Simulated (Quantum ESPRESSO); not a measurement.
# GaN: band edges, effective masses and transport, part 2 of 6

Aim: where do the bands of GaN have their extrema, how heavy are electrons and holes, and what Seebeck coefficient follows?

Quantum ESPRESSO 7.5; DFT LDA, scalar-relativistic, plane waves, PseudoDojo stringent norm-conserving pseudopotentials.

So far, gap on the ground-state mesh (eV): step 2 (a first look on a coarse mesh) 0.243.

**3. Relaxation**

Band edges move by tens of meV for each per cent of volume, so cell and ions are relaxed before anything is read from the bands.

Contents of relax.in:

```
 &control
    calculation='vc-relax',
    prefix='x',
    outdir='./tmp',
    pseudo_dir='./pseudo',
    tprnfor=.true.,
    tstress=.true.,
    forc_conv_thr=2.0d-05,
    etot_conv_thr=1.0d-07,
    nstep=40,
 /
 &system
    ibrav=0,
    nat=2,
    ntyp=2,
    ecutwfc=114.0,
    occupations='smearing',
    smearing='gaussian',
    degauss=0.002,
 /
 &electrons
    conv_thr=1.0d-11,
    mixing_beta=0.7,
    electron_maxstep=100,
 /
 &ions
 /
 &cell
    press_conv_thr=0.1,
 /
ATOMIC_SPECIES
 Ga     69.7230  Ga.upf
 N      14.0070  N.upf
CELL_PARAMETERS angstrom
     0.000000000    2.135235000    2.135235000
     2.135235000    0.000000000    2.135235000
     2.135235000    2.135235000    0.000000000
ATOMIC_POSITIONS crystal
 Ga     0.000000000   0.000000000   0.000000000
 N      0.500000000   0.500000000   0.500000000
K_POINTS automatic
 12 12 12 0 0 0
```

Launch:

```bash
$ OMP_NUM_THREADS=1 mpirun -n 4 pw.x -nk 4 -in relax.in > relax.out
```

Output:

```text
[banner, memory and clock lines left out]
Program PWSCF v.7.5

     Message from routine setup:
     using ibrav=0 with symmetry is DISCOURAGED, use correct ibrav instead

     G-vector sticks info

     bravais-lattice index     =            0
     lattice parameter (alat)  =       5.7064  a.u.
     unit-cell volume          =     131.3904 (a.u.)^3
     number of atoms/cell      =            2
     number of atomic types    =            2
     number of electrons       =        26.00
     number of Kohn-Sham states=           17
     kinetic-energy cutoff     =     114.0000  Ry
     charge density cutoff     =     456.0000  Ry
     scf convergence threshold =      1.0E-11
     mixing beta               =       0.7000
     number of iterations used =            8  plain     mixing
     energy convergence thresh.=      1.0E-07
     force convergence thresh. =      2.0E-05
     press convergence thresh. =      1.0E-01
     Exchange-correlation= SLA  PW   NOGX NOGC
                           (   1   4   0   0   0   0   0)
     nstep                     =           40

     celldm(1)=   5.706365  celldm(2)=   0.000000  celldm(3)=   0.000000
     celldm(4)=   0.000000  celldm(5)=   0.000000  celldm(6)=   0.000000

     crystal axes: (cart. coord. in units of alat)
               a(1) = (   0.000000   0.707107   0.707107 )
               a(2) = (   0.707107   0.000000   0.707107 )
               a(3) = (   0.707107   0.707107   0.000000 )

     reciprocal axes: (cart. coord. in units 2 pi/alat)
               b(1) = ( -0.707107  0.707107  0.707107 )
               b(2) = (  0.707107 -0.707107  0.707107 )
               b(3) = (  0.707107  0.707107 -0.707107 )

     PseudoPot. # 1 for Ga read from file:
     ./pseudo/Ga.upf
     Pseudo is Norm-conserving + core correction, Zval = 21.0
     Using radial grid of 1858 points,  6 beta functions with:
                l(1) =   0
                l(2) =   0
                l(3) =   1
                l(4) =   1
                l(5) =   2
                l(6) =   2

     PseudoPot. # 2 for N  read from file:
     ./pseudo/N.upf
     Pseudo is Norm-conserving + core correction, Zval =  5.0
     Using radial grid of 1058 points,  4 beta functions with:
                l(1) =   0
                l(2) =   0
                l(3) =   1
                l(4) =   1

     atomic species   valence    mass     pseudopotential
     Ga               21.00    69.72300     Ga( 1.00)
     N                 5.00    14.00700     N ( 1.00)

     48 Sym. Ops., with inversion, found

   Cartesian axes

     site n.     atom                  positions (alat units)
         1        Ga     tau(   1) = (   0.0000000   0.0000000   0.0000000  )
         2        N      tau(   2) = (   0.7071068   0.7071068   0.7071068  )

     number of k points=    72  Gaussian smearing, width (Ry)=  0.0020
                       cart. coord. in units 2pi/alat
        k(    1) = (   0.0000000   0.0000000   0.0000000), wk =   0.0011574
        k(    2) = (   0.0589256   0.0589256  -0.0589256), wk =   0.0092593
        k(    3) = (   0.1178511   0.1178511  -0.1178511), wk =   0.0092593
        k(    4) = (   0.1767767   0.1767767  -0.1767767), wk =   0.0092593
        k(    5) = (   0.2357023   0.2357023  -0.2357023), wk =   0.0092593
        k(    6) = (   0.2946278   0.2946278  -0.2946278), wk =   0.0092593
        k(    7) = (  -0.3535534  -0.3535534   0.3535534), wk =   0.0046296
        k(    8) = (   0.1178511   0.0000000  -0.0000000), wk =   0.0069444
        k(    9) = (   0.1767767   0.0589256  -0.0589256), wk =   0.0277778
        k(   10) = (   0.2357023   0.1178511  -0.1178511), wk =   0.0277778
        k(   11) = (   0.2946278   0.1767767  -0.1767767), wk =   0.0277778
        k(   12) = (   0.3535534   0.2357023  -0.2357023), wk =   0.0277778
        k(   13) = (  -0.2946278  -0.4124790   0.4124790), wk =   0.0277778
        k(   14) = (  -0.2357023  -0.3535534   0.3535534), wk =   0.0277778
        k(   15) = (  -0.1767767  -0.2946278   0.2946278), wk =   0.0277778
        k(   16) = (  -0.1178511  -0.2357023   0.2357023), wk =   0.0277778
[...]
Dense  grid:    21595 G-vectors     FFT dimensions: (  40,  40,  40)

     Initial potential from superposition of free atoms

     starting charge      25.9979, renormalised to      26.0000
     Starting wfcs are   17 randomized atomic wfcs

     per-process dynamical memory:    30.1 Mb

     Self-consistent Calculation

     iteration #  1     ecut=   114.00 Ry     beta= 0.70
     Davidson diagonalization with overlap
     ethr =  1.00E-02,  avg # of iterations =  3.2

     total energy              =    -516.45855983 Ry
     estimated scf accuracy    <       0.44066637 Ry

     iteration #  2     ecut=   114.00 Ry     beta= 0.70
     Davidson diagonalization with overlap
     ethr =  1.69E-03,  avg # of iterations =  2.1

     total energy              =    -516.57057778 Ry
     estimated scf accuracy    <       0.50017541 Ry

     iteration #  3     ecut=   114.00 Ry     beta= 0.70
     Davidson diagonalization with overlap
     ethr =  1.69E-03,  avg # of iterations =  2.0

     total energy              =    -516.66783316 Ry
     estimated scf accuracy    <       0.00153626 Ry

     iteration #  4     ecut=   114.00 Ry     beta= 0.70
     Davidson diagonalization with overlap
     ethr =  5.91E-06,  avg # of iterations =  2.9

     total energy              =    -516.66824482 Ry
     estimated scf accuracy    <       0.00058211 Ry

     iteration #  5     ecut=   114.00 Ry     beta= 0.70
     Davidson diagonalization with overlap
     ethr =  2.24E-06,  avg # of iterations =  1.2

     total energy              =    -516.66825008 Ry
     estimated scf accuracy    <       0.00004896 Ry

     iteration #  6     ecut=   114.00 Ry     beta= 0.70
     Davidson diagonalization with overlap
     ethr =  1.88E-07,  avg # of iterations =  2.0

     total energy              =    -516.66825742 Ry
     estimated scf accuracy    <       0.00000254 Ry

     iteration #  7     ecut=   114.00 Ry     beta= 0.70
     Davidson diagonalization with overlap
     ethr =  9.79E-09,  avg # of iterations =  1.9

     total energy              =    -516.66825729 Ry
     estimated scf accuracy    <       0.00000039 Ry

     iteration #  8     ecut=   114.00 Ry     beta= 0.70
     Davidson diagonalization with overlap
     ethr =  1.51E-09,  avg # of iterations =  2.0

     total energy              =    -516.66825741 Ry
     estimated scf accuracy    <       0.00000014 Ry

     iteration #  9     ecut=   114.00 Ry     beta= 0.70
[...]
number of k points=    72  Gaussian smearing, width (Ry)=  0.0020
                       cart. coord. in units 2pi/alat
[...]
k(   65) = (  -0.2407077  -0.4814155   0.7221232), wk =   0.0277778
        k(   66) = (  -0.1805308  -0.4212385   0.6619463), wk =   0.0555556
        k(   67) = (  -0.1203539  -0.3610616   0.6017693), wk =   0.0277778
        k(   68) = (  -0.1203539  -0.4814155   0.7221232), wk =   0.0277778
        k(   69) = (  -0.0601769  -0.4212385   0.6619463), wk =   0.0555556
        k(   70) = (   0.0000000  -0.3610616   0.6017693), wk =   0.0277778
        k(   71) = (  -0.7221232   0.2407077   0.0000000), wk =   0.0138889
        k(   72) = (  -0.7221232   0.3610616   0.0000000), wk =   0.0069444

     Dense  grid:    20179 G-vectors     FFT dimensions: (  40,  40,  40)

     Initial potential from superposition of free atoms

     starting charge      25.9979, renormalised to      26.0000
     Starting wfcs are   17 randomized atomic wfcs

     per-process dynamical memory:    30.7 Mb

     Self-consistent Calculation

[...]
c_bands:  1 eigenvalues not converged
[...]
total energy              =    -516.67212758 Ry
[...]
iteration #  5     ecut=   114.00 Ry     beta= 0.70
     Davidson diagonalization with overlap
     ethr =  1.64E-06,  avg # of iterations =  1.8

     total energy              =    -516.67217162 Ry
     estimated scf accuracy    <       0.00000591 Ry

     iteration #  6     ecut=   114.00 Ry     beta= 0.70
     Davidson diagonalization with overlap
     ethr =  2.27E-08,  avg # of iterations =  2.0

     total energy              =    -516.67217129 Ry
     estimated scf accuracy    <       0.00000401 Ry

     iteration #  7     ecut=   114.00 Ry     beta= 0.70
     Davidson diagonalization with overlap
     ethr =  1.54E-08,  avg # of iterations =  2.0

     total energy              =    -516.67217178 Ry
     estimated scf accuracy    <       0.00000002 Ry

     iteration #  8     ecut=   114.00 Ry     beta= 0.70
     Davidson diagonalization with overlap
     ethr =  8.32E-11,  avg # of iterations =  2.0

     total energy              =    -516.67217177 Ry
     estimated scf accuracy    <       0.00000003 Ry

     iteration #  9     ecut=   114.00 Ry     beta= 0.70
     Davidson diagonalization with overlap
     ethr =  8.32E-11,  avg # of iterations =  2.0

     total energy              =    -516.67217178 Ry
     estimated scf accuracy    <          4.5E-10 Ry

     iteration # 10     ecut=   114.00 Ry     beta= 0.70
     Davidson diagonalization with overlap
     ethr =  1.74E-12,  avg # of iterations =  2.0

     total energy              =    -516.67217178 Ry
     estimated scf accuracy    <          4.2E-11 Ry

     iteration # 11     ecut=   114.00 Ry     beta= 0.70
     Davidson diagonalization with overlap
     ethr =  1.63E-13,  avg # of iterations =  1.0

     total energy              =    -516.67217178 Ry
     estimated scf accuracy    <          1.5E-11 Ry

     iteration # 12     ecut=   114.00 Ry     beta= 0.70
     Davidson diagonalization with overlap
     ethr =  1.00E-13,  avg # of iterations =  2.0

     End of self-consistent calculation

          k = 0.0000 0.0000 0.0000 (  2637 PWs)   bands (ev):

[...]
k = 0.1204-0.0000 0.0000 (  2577 PWs)   bands (ev):

[...]
k = 0.2407-0.0000 0.0000 (  2569 PWs)   bands (ev):

[...]
k = 0.4212 0.1805-0.1805 (  2535 PWs)   bands (ev):

[...]
k = 0.0000-0.2407 0.2407 (  2545 PWs)   bands (ev):

[...]
k = 0.3611 0.0000 0.0000 (  2557 PWs)   bands (ev):

[...]
k = 0.4212 0.0602-0.0602 (  2537 PWs)   bands (ev):

[...]
k = 0.4814 0.1204-0.1204 (  2539 PWs)   bands (ev):

[...]
k = 0.0000-0.3611 0.3611 (  2529 PWs)   bands (ev):

[...]
k = 0.4814-0.0000 0.0000 (  2502 PWs)   bands (ev):

[...]
k = 0.5416 0.0602-0.0602 (  2530 PWs)   bands (ev):

[...]
k = 0.6018 0.0000-0.0000 (  2514 PWs)   bands (ev):

[...]
k = 0.0000-0.6018 0.6018 (  2538 PWs)   bands (ev):

[...]
k =-0.7221 0.0000 0.0000 (  2498 PWs)   bands (ev):

[...]
k = 0.2407 0.1204 0.0000 (  2562 PWs)   bands (ev):

[...]
k = 0.3009 0.1805-0.0602 (  2550 PWs)   bands (ev):

[...]
k = 0.3611 0.2407-0.1204 (  2532 PWs)   bands (ev):

[...]
k = 0.3611 0.1204 0.0000 (  2545 PWs)   bands (ev):

[...]
k = 0.4212 0.1805-0.0602 (  2534 PWs)   bands (ev):

[...]
k = 0.4814 0.1204 0.0000 (  2537 PWs)   bands (ev):

[...]
k =-0.1204-0.6018 0.7221 (  2521 PWs)   bands (ev):

[...]
k =-0.0602-0.5416 0.6619 (  2533 PWs)   bands (ev):

[...]
k =-0.0000-0.4814 0.6018 (  2536 PWs)   bands (ev):

[...]
k =-0.7221 0.1204-0.0000 (  2522 PWs)   bands (ev):

[...]
k =-0.2407-0.4814 0.7221 (  2527 PWs)   bands (ev):

[...]
27.8969

          k =-0.1805-0.4212 0.6619 (  2526 PWs)   bands (ev):

[...]
27.5876

          k =-0.1204-0.3611 0.6018 (  2542 PWs)   bands (ev):

[...]
27.2647

          k =-0.1204-0.4814 0.7221 (  2534 PWs)   bands (ev):

[...]
28.1073

          k =-0.0602-0.4212 0.6619 (  2527 PWs)   bands (ev):

  -126.0649 -77.2958 -77.2951 -77.2941   0.3507   1.6561   1.7443   1.7954
     2.0101   4.6465   9.5618  10.7392  12.0744  20.7447  25.3088  26.3893
    27.2723

          k = 0.0000-0.3611 0.6018 (  2534 PWs)   bands (ev):

  -126.0649 -77.2956 -77.2953 -77.2940   0.4130   1.6790   1.7197   1.7609
     1.9966   4.4257   9.6001  10.5539  12.5762  21.2177  24.8640  26.3084
    27.2719

          k =-0.7221 0.2407 0.0000 (  2536 PWs)   bands (ev):

  -126.0649 -77.2961 -77.2949 -77.2942   0.2427   1.6086   1.8078   1.8550
     2.0227   4.9053   9.3912  11.3961  11.4246  19.7440  25.2253  27.2410
    27.4268

          k =-0.7221 0.3611 0.0000 (  2520 PWs)   bands (ev):

  -126.0649 -77.2955 -77.2955 -77.2942   0.3425   1.7197   1.7197   1.7441
     2.0228   4.8472  10.3478  10.3478  11.1134  21.1320  25.9725  26.3457
    26.3457

     the Fermi energy is    16.2357 ev

!    total energy              =    -516.67217178 Ry
     estimated scf accuracy    <          1.0E-13 Ry
     smearing contrib. (-TS)   =      -0.00000000 Ry
     internal energy E=F+TS    =    -516.67217178 Ry

     The total energy is F=E-TS. E is the sum of the following terms:
     one-electron contribution =    -339.79459291 Ry
     hartree contribution      =     179.24484800 Ry
     xc contribution           =     -56.78953270 Ry
     ewald contribution        =    -299.33289416 Ry

     convergence has been achieved in  12 iterations

     Forces acting on atoms (cartesian axes, Ry/au):

     atom    1 type  1   force =    -0.00000000   -0.00000000    0.00000000
     atom    2 type  2   force =    -0.00000000   -0.00000000    0.00000000

     Total force =     0.000000     Total SCF correction =     0.000000

     Computing stress (Cartesian axis) and pressure

          total   stress  (Ry/bohr**3)                   (kbar)     P=       -1.07
  -0.00000727  -0.00000000   0.00000000           -1.07       -0.00        0.00
  -0.00000000  -0.00000727   0.00000000           -0.00       -1.07        0.00
   0.00000000   0.00000000  -0.00000727            0.00        0.00       -1.07

     XML data file, charge density, pseudopotentials, collected wavefunctions
```

Elapsed: 68 s, on 4 MPI ranks of Arm Neoverse V1, shared host; peak memory 0.09 GiB.

Relaxation path:

| step | energy less that of the first step (eV) | largest force (eV/Å) | volume (Å³) |
| --- | --- | --- | --- |
| 1 | 0.0000 | 0.0000 | 19.47 |
| 2 | -0.0528 | 0.0000 | 18.15 |
| 3 | -0.0536 | 0.0000 | 18.30 |
| 4 | -0.0536 | 0.0000 | 18.28 |
| 5 | -0.0536 | 0.0000 | 18.28 |
| 6 | -0.0533 | 0.0000 | 18.28 |

| conventional cell, symmetrised | before | after | change |
| --- | --- | --- | --- |
| a (Å) | 4.270 | 4.182 | -2.1 % |
| b (Å) | 4.270 | 4.182 | -2.1 % |
| c (Å) | 4.270 | 4.182 | -2.1 % |
| volume (Å³/atom) | 9.74 | 9.14 | -6.1 % |

Final coordinates:

```xyz
2
Lattice="0.0000 2.0908 2.0908 2.0908 0.0000 2.0908 2.0908 2.0908 0.0000" Properties=species:S:1:pos:R:3 pbc="T T T"
Ga    0.0000    0.0000    0.0000
N     2.0908    2.0908    2.0908
```

Numbers from this step:

```yaml
free_energy: -7029.6830 eV
energy_per_atom: -3514.8415 eV
volume_per_atom: 9.140 Å³
pressure: -0.1070 GPa
gap_on_the_ground_state_mesh: 0.6179 eV
```

The cell shrank by 6.1 % in volume.

[end of part 2 of 6]

[Launcher and loader lines and one remark on files are left out of these logs.]

[Logs are printed without paths, hosts, clocks, repeated set-up lines and the standing remarks that a program may print on its own settings, such as how far it seeks lower states.]

[Hosts, paths, dates, database ids (printed as entryN), source tags and the programs' standing remarks are cut or masked in the printed files.]
